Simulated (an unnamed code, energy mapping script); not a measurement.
# GdS: energy mapping under PBE+U (6 eV), part 2 of 2

Aim: the exchange couplings of GdS from the energies of a few collinear orders, and the ordering temperature that they give.

PBE with U = 6 eV on Gd f, ortho-atomic projectors; plane waves, U on orthogonalised atomic orbitals unless named otherwise, collinear spin, no spin–orbit coupling.

So far. Step 4 (Run 1 (parallel; cell A, 4 atoms)): The run ends ferromagnetic.

**5. Order 2: compensated +−, cell A of 4 atoms**

This order reverses 6 of the 12 neighbours at 3.95 Å and 6 of the 6 neighbours at 5.59 Å, counted for an average magnetic atom.

The input, input.yaml:

```yaml
crystal:
  lattice:
    - [0.0, -2.795598396, -2.795598396]
    - [-2.795598396, 0.0, -2.795598396]
    - [2.795598396, 2.795598396, -5.591196792]
  atoms:
    - { symbol: Gd, position: [0.5, 0.5, 0.5], spin: 7.0 }
    - { symbol: Gd, position: [0.0, 0.0, 0.0], spin: -7.0 }
    - { symbol: S, position: [0.75, 0.75, 0.75] }
    - { symbol: S, position: [0.25, 0.25, 0.25] }
magnetization:
  spin_polarized: true
kpoints:
  mp_grid: { grid: [9, 9, 9] }
hamiltonian:
  xc: pbe
  hubbard:
    sites:
      - { species: Gd, l: f, u_eff: 6.0 }
      - { site: 0, l: f, u_eff: 6.0, starting_ns: [{ spin: up, occupation_matrix: gd1_major }, { spin: down, occupation_matrix: gd1_minor }] }
      - { site: 1, l: f, u_eff: 6.0, starting_ns: [{ spin: up, occupation_matrix: gd1_minor }, { spin: down, occupation_matrix: gd1_major }] }
    projectors: ortho-atomic
    occupation_matrices:
      gd1_major:
        matrix:
          - [0.999, 0.0, 0.0, 0.0, 0.0, 0.0, 0.0]
          - [0.0, 0.999, 0.0, 0.0, 0.0, 0.0, 0.0]
          - [0.0, 0.0, 0.999, 0.0, 0.0, 0.0, 0.0]
          - [0.0, 0.0, 0.0, 0.999, 0.0, 0.0, 0.0]
          - [0.0, 0.0, 0.0, 0.0, 0.999, 0.0, 0.0]
          - [0.0, 0.0, 0.0, 0.0, 0.0, 0.999, 0.0]
          - [0.0, 0.0, 0.0, 0.0, 0.0, 0.0, 0.999]
      gd1_minor:
        matrix:
          - [0.009, 0.0, 0.0, 0.0, 0.0, 0.0, 0.0]
          - [0.0, 0.005, 0.0, 0.0, 0.0, -0.002, 0.0]
          - [0.0, 0.0, 0.005, 0.0, 0.0, 0.0, 0.002]
          - [0.0, 0.0, 0.0, 0.003, 0.0, 0.0, 0.0]
          - [0.0, 0.0, 0.0, 0.0, 0.003, 0.0, 0.0]
          - [0.0, -0.002, 0.0, 0.0, 0.0, 0.007, 0.0]
          - [0.0, 0.0, 0.002, 0.0, 0.0, 0.0, 0.007]
scf:
  occupations: { method: fermi_dirac, width: 0.05 }
output:
  eigenvalues: true
  write_density: true
  write_potential: true
  elf: true
  volumetric_format: npy
```

On the command line:

```console
dft run input.yaml --threads 4 --pin off --max-ram 8192MiB --backend cpu --events-out ev --progress --plain --runs-dir out
```

Numbers of over 12 decimals in the logs are rounded to 6 here.

The log of the run:

```text
[...]
Crystal: 4 atoms, lattice volume = 87.395 Å³
Basis set: ecut = 420 eV, 1731 PW (Γ)
Bands: 38, of which v1, the nominal top of the filled ones, is band 24 counted from 1 (23 counted from 0)
Symmetry: 4 space group operations
k-points: 205 of 729
[...]
Starting moments: Σ|m| = 14 μB on 2 of 4 sites
[...]
the translation (0.5, 0.5, 0.5) carries every atom to within crystal.symmetry.tolerance of an atom of its element with the starting moment reversed, but both spin channels are solved: the dense FFT box has an odd point count along it
[...]
SCF iter  12: F=-20476.249044 eV  HF=-20476.249044 eV  |F-HF|=1.30e-8  |Δ(HF+E_count)|=   1.90e-7  Δρ=2.72e-6 (↑2.72e-6 ↓2.72e-6)  dr2=2.79e-8  dr2_m=1.46e-10  M=0.000 μB ∫|m|=14.695 μB  ethr=2.08e-10  ⟨swp⟩=6.2  Hψ=61675  notcnv=0
SCF 1 converged in 12 iterations: F = -20476.249044 eV  dr2 = 2.79e-8
[...]
SCF converged after 12 iterations
Magnetization: 0.0000 μB (24.0000 up, 24.0000 down)
Absolute magnetization: 14.6954 μB (∫|ρ↑−ρ↓|, with the PAW one-centre terms)
[...]
Per-site moments (μB) at R_I (Å): [(7.078710, 1.15318433835), (-7.078710, 1.153184), (-1.272935813435907e-7, 1.153184), (-1.2729358040512227e-7, 1.15318433835)]
Free energy (F): -20476.249044 eV
[...]
Internal energy: -20476.234025 eV  (E = F + TS)
E sigma→0 (E₀):  -20476.241534 eV
Entropy (-TS):   -0.015019 eV (-3.755 meV/atom)
Fermi energy:    13.893156 eV
[...]
--- Specified on-site occupations, and those of the state reported ---
  electrons in the specified blocks: 14.0640 specified, 14.0748 found
[...]
--- Band table (eV; the first three rows and the last of 410) ---
  k-point 0 ↑: bands = [... 20 lower, 10.6124, 10.6192, 10.6192, 13.7333, 13.7333, 13.7393, 14.6575, 14.6575, ... 10 higher]
  k-point 1 ↑: bands = [... 20 lower, 10.4311, 10.5217, 10.5217, 13.7691, 13.7932, 13.7932, 14.7964, 14.7964, ... 10 higher]
  k-point 2 ↑: bands = [... 20 lower, 9.9787, 10.2724, 10.2724, 13.8214, 13.9570, 13.9570, 15.1681, 15.1681, ... 10 higher]
  k-point 204 ↓: bands = [... 20 lower, 8.9989, 9.1504, 9.3262, 13.4060, 14.3045, 15.8515, 15.9775, 16.1167, ... 10 higher]
Occupation matrices written to <dir>
```

Wall time 29 s (4 threads of Arm Neoverse V1, shared host); peak memory 1.3 GiB; 1.9 min of CPU time.

Spin moment in the sphere by atom:

| atom | spin moment in the sphere (μB) |
| --- | --- |
| Gd1 | 7.08 |
| Gd2 | -7.08 |
| S3 | 0.00 |
| S4 | 0.00 |

The run ends antiferromagnetic, 21.34 meV a magnetic atom below the parallel order of its cell (energies taken at zero occupation width, not the printed F).

Spin density in the ac plane at fractional y = 0.000, with atoms of Gd within 0.2 Å of it.

Ten even steps from '0' (-14 e/Å³) to '9' (0 e/Å³), each cell a mean:
```
24899999999985
67899999999998
99999999999999
99999999999999
99999999999999
99999999999999
99999999999999
99999999999999
99999999999999
99999999999999
99999999999999
99999999999999
99999999999999
99999999999999
99999999999999
99999999999999
99999999999999
99999999999999
99999999999999
99999999999999
99999999999999
89999999999998
36999999999974
03899999999962
```
Columns run along a (4.0 Å), rows up along c (6.8 Å). Atoms in or near the plane, at fractional coordinates: Gd at (0.00, 0.00).

ELF in the ac plane at fractional y = 0.000, with atoms of Gd within 0.2 Å of it. It is the smooth field of the valence electrons, not physical close to the nuclei.

Ten even steps from '_' (0.08) to '@' (0.85), each cell a mean:
```
++##@@%%--____..____::**@@%%
@@@@@@##::__..--::..__--%%@@
%%%%##==....--****++::__--**
==++--..__::**%%%%%%**::__..
________..==%%@@@@@@@@**::__
________::**%%@@@@@@@@%%**--
..______::**%%@@@@@@@@@@##++
::..____::++##@@@@@@@@@@%%++
::..____..--++##%%%%%%%%##++
..________..::==++****++==--
______________..::------::..
____________________....____
__....::::::..______________
..--==++++++==--..__________
--++**##%%%%##++--..______..
--**%%@@@@@@@@%%**--..____..
--**%%@@@@@@@@@@##==::____..
..==##@@@@@@@@@@%%++..______
__..++%%@@@@@@@@##==________
..__..++%%@@@@%%**::__..::--
##==....==**##**--__..==##%%
@@%%++..__--==--..__--##@@@@
##@@%%==____....____==%%@@##
..##@@##::__________==%%@@++
```
Columns run along a (4.0 Å), rows up along c (6.8 Å). Atoms in or near the plane, at fractional coordinates: Gd at (0.00, 0.00).

**6. Order 3: parallel, cell B of 4 atoms**

The parallel order again, as the reference for this cell.

This run holds the same structure in another cell (c 6.848 → 5.591 Å, α 73.2 → 90.0°, β 73.2 → 90.0°, γ 60.0 → 90.0°).

Changes to input.yaml since step 5:

```diff
@@ -3,9 +3,9 @@
     - [0.0, -2.795598396, -2.795598396]
-    - [-2.795598396, 0.0, -2.795598396]
-    - [2.795598396, 2.795598396, -5.591196792]
+    - [0.0, 2.795598396, -2.795598396]
+    - [5.591196792, 0.0, 0.0]
   atoms:
     - { symbol: Gd, position: [0.5, 0.5, 0.5], spin: 7.0 }
-    - { symbol: Gd, position: [0.0, 0.0, 0.0], spin: -7.0 }
-    - { symbol: S, position: [0.75, 0.75, 0.75] }
-    - { symbol: S, position: [0.25, 0.25, 0.25] }
+    - { symbol: Gd, position: [0.0, 0.0, 0.0], spin: 7.0 }
+    - { symbol: S, position: [0.5, 0.5, 0.0] }
+    - { symbol: S, position: [0.0, 0.0, 0.5] }
 magnetization:
@@ -13,3 +13,3 @@
 kpoints:
-  mp_grid: { grid: [9, 9, 9] }
+  mp_grid: { grid: [8, 8, 6] }
 hamiltonian:
@@ -20,3 +20,3 @@
       - { site: 0, l: f, u_eff: 6.0, starting_ns: [{ spin: up, occupation_matrix: gd1_major }, { spin: down, occupation_matrix: gd1_minor }] }
-      - { site: 1, l: f, u_eff: 6.0, starting_ns: [{ spin: up, occupation_matrix: gd1_minor }, { spin: down, occupation_matrix: gd1_major }] }
+      - { site: 1, l: f, u_eff: 6.0, starting_ns: [{ spin: up, occupation_matrix: gd1_major }, { spin: down, occupation_matrix: gd1_minor }] }
     projectors: ortho-atomic
@@ -45,5 +45 @@
   eigenvalues: true
-  write_density: true
-  write_potential: true
-  elf: true
-  volumetric_format: npy
```

The log of the run:

```text
[...]
Crystal: 4 atoms, lattice volume = 87.395 Å³
Basis set: ecut = 420 eV, 1715 PW (Γ)
Bands: 38, of which v1, the nominal top of the filled ones, is band 24 counted from 1 (23 counted from 0)
Symmetry: 16 space group operations
k-points: 84 of 384
[...]
Starting moments: Σ|m| = 14 μB on 2 of 4 sites
[...]
k-point 1 ↑: bands = [... 20 lower, 4.9760, 4.9892, 4.9892, 4.9893, 8.4329, 9.9930, 10.0723, 10.0723, ... 10 higher]
  k-point 2 ↑: bands = [... 20 lower, 4.9624, 4.9779, 4.9785, 4.9785, 8.0753, 8.8469, 10.0697, 10.0697, ... 10 higher]
  k-point 83 ↓: bands = [... 20 lower, 16.1621, 16.1621, 16.1790, 16.1790, 16.1790, 16.1790, 16.2543, 16.2543, ... 10 higher]
Occupation matrices written to <dir>
[key lines of the parts left out:]
SCF converged after 12 iterations
Magnetization: 14.4774 μB (31.2387 up, 16.7613 down)
Free energy (F): -20476.193770 eV
Fermi energy:    13.905719 eV
```

Elapsed: 13 s, on 4 threads; peak memory 0.74 GiB; 47 s of CPU time.

The run ends ferromagnetic. For each magnetic atom its energy differs from the parallel run of the first cell by 6.20 meV, an error that one common reference would have brought in.

**7. Compensated +− start in cell B (4 atoms)**

This order reverses 8 of the 12 neighbours at 3.95 Å and 0 of the 6 neighbours at 5.59 Å, counted for an average magnetic atom.

Changes to input.yaml since step 6:

```diff
@@ -7,3 +7,3 @@
     - { symbol: Gd, position: [0.5, 0.5, 0.5], spin: 7.0 }
-    - { symbol: Gd, position: [0.0, 0.0, 0.0], spin: 7.0 }
+    - { symbol: Gd, position: [0.0, 0.0, 0.0], spin: -7.0 }
     - { symbol: S, position: [0.5, 0.5, 0.0] }
@@ -20,3 +20,3 @@
       - { site: 0, l: f, u_eff: 6.0, starting_ns: [{ spin: up, occupation_matrix: gd1_major }, { spin: down, occupation_matrix: gd1_minor }] }
-      - { site: 1, l: f, u_eff: 6.0, starting_ns: [{ spin: up, occupation_matrix: gd1_major }, { spin: down, occupation_matrix: gd1_minor }] }
+      - { site: 1, l: f, u_eff: 6.0, starting_ns: [{ spin: up, occupation_matrix: gd1_minor }, { spin: down, occupation_matrix: gd1_major }] }
     projectors: ortho-atomic
```

The log of the run:

```text
[...]
Crystal: 4 atoms, lattice volume = 87.395 Å³
Basis set: ecut = 420 eV, 1715 PW (Γ)
Bands: 38, of which v1, the nominal top of the filled ones, is band 24 counted from 1 (23 counted from 0)
Symmetry: 8 space group operations
k-points: 84 of 384
[...]
Starting moments: Σ|m| = 14 μB on 2 of 4 sites
[...]
k-point 1 ↑: bands = [... 20 lower, 10.0320, 10.5049, 10.5049, 11.6887, 13.6188, 14.1041, 14.1041, 14.6230, ... 10 higher]
  k-point 2 ↑: bands = [... 20 lower, 10.0144, 10.2895, 10.2895, 11.9521, 13.1491, 14.7592, 14.9588, 14.9588, ... 10 higher]
  k-point 83 ↓: bands = [... 20 lower, 8.9709, 9.1109, 9.1109, 14.3426, 14.3426, 15.1238, 15.1238, 16.1165, ... 10 higher]
Occupation matrices written to <dir>
[key lines of the parts left out:]
SCF converged after 12 iterations
Magnetization: -0.0000 μB (24.0000 up, 24.0000 down)
Free energy (F): -20476.196901 eV
Fermi energy:    13.887272 eV
```

Run time: 12 s. Hardware: 4 threads; peak memory 0.78 GiB.

The run ends antiferromagnetic, 0.70 meV a magnetic atom below the parallel order of its cell (energies taken at zero occupation width, not the printed F).

**8. The fit**

Each energy difference is a sum of couplings weighted by the pairs that the order reverses. A few near shells are fitted to the differences by least squares. Energies are those extrapolated to zero occupation width, not the free energies F.

The orders that converged (zero: parallel moments in the same cell):

| order | atoms | energy (meV a magnetic atom) | moments (μB) | moments kept as typed | opposed neighbours at 3.95, 5.59 Å |
| --- | --- | --- | --- | --- | --- |
| parallel in cell A | 4 | 0.00 | 7.04 | yes | 0, 0 |
| compensated +− in cell A | 4 | -21.34 | 7.08 | yes | 6, 6 |
| parallel in cell B | 4 | 0.00 | 7.06 | yes | 0, 0 |
| compensated +− in cell B | 4 | -0.70 | 7.04 | yes | 8, 0 |

The Heisenberg fit (each pair counts twice, positive J is ferromagnetic):

| pair | distance (Å) | neighbours | J (meV) |
| --- | --- | --- | --- |
| Gd–Gd | 3.95 | 12 | -0.0438 |
| Gd–Gd | 5.59 | 6 | -1.73 |

These orders cannot tell some unfitted shells from fitted ones: the value at 3.95 Å holds J(3.95) + 2 J(6.85); other unfitted shells add to the values wholly or in part. No temperature is drawn.

Limits of this fit: the parallel runs differ by 6.2 meV between cells, so mesh or basis is not converged.

**9. What came out**

| Property | Result |
| --- | --- |
| lowest order tried | compensated +− in cell A |
| largest fitted value (a combination of shells), Gd–Gd at 5.59 Å | -1.73 meV |

In words: Of the orders tried, GdS prefers the order “compensated +− in cell A” under PBE+U (6 eV), with 6 of 12 neighbours at 3.95 Å and 6 of 6 neighbours at 5.59 Å opposed. Orders that were not tried, spirals among them, may lie lower. The largest fitted coupling is the Gd–Gd pair at 5.59 Å, antiferromagnetic at -1.7 meV, across a ligand at about 180°. The orders also reverse pairs at 6.85 Å, which are not fitted, so the fitted values hold their part too. No fitted order reverses the pairs at 7.91 Å, so their coupling is unknown and is set to zero in the model. 2 energy differences fix 2 couplings with none to spare, so the fit tests nothing. In the fitted orders moments change by up to 0.5 % against the parallel run of the same cell, so their size stays put. Every order is gapless on its mesh at this level. In a metal exchange reaches farther, and a short model of fixed moments is less apt; where the compound is in fact an insulator, these couplings come from a wrongly metallic state. With a near shell that the orders cannot separate, no temperature is given. The fit is in doubt: the parallel runs differ by 6.2 meV between cells, so mesh or basis is not converged. The couplings are then rough, the small ones most of all.

[Logs and program files are shortened in this print: banners, set-up blocks, solver, clock and traceback lines can be left out without a mark of their own.]

[Logs are printed without paths, hosts, clocks, repeated set-up lines and the standing remarks that a program may print on its own settings, such as how far it seeks lower states.]

[Hosts, paths, dates, database ids (printed as entryN), source tags and the programs' standing remarks are cut or masked in the printed files.]

[Where a cell is said to come from a database of computed structures, the database is the Materials Project.]
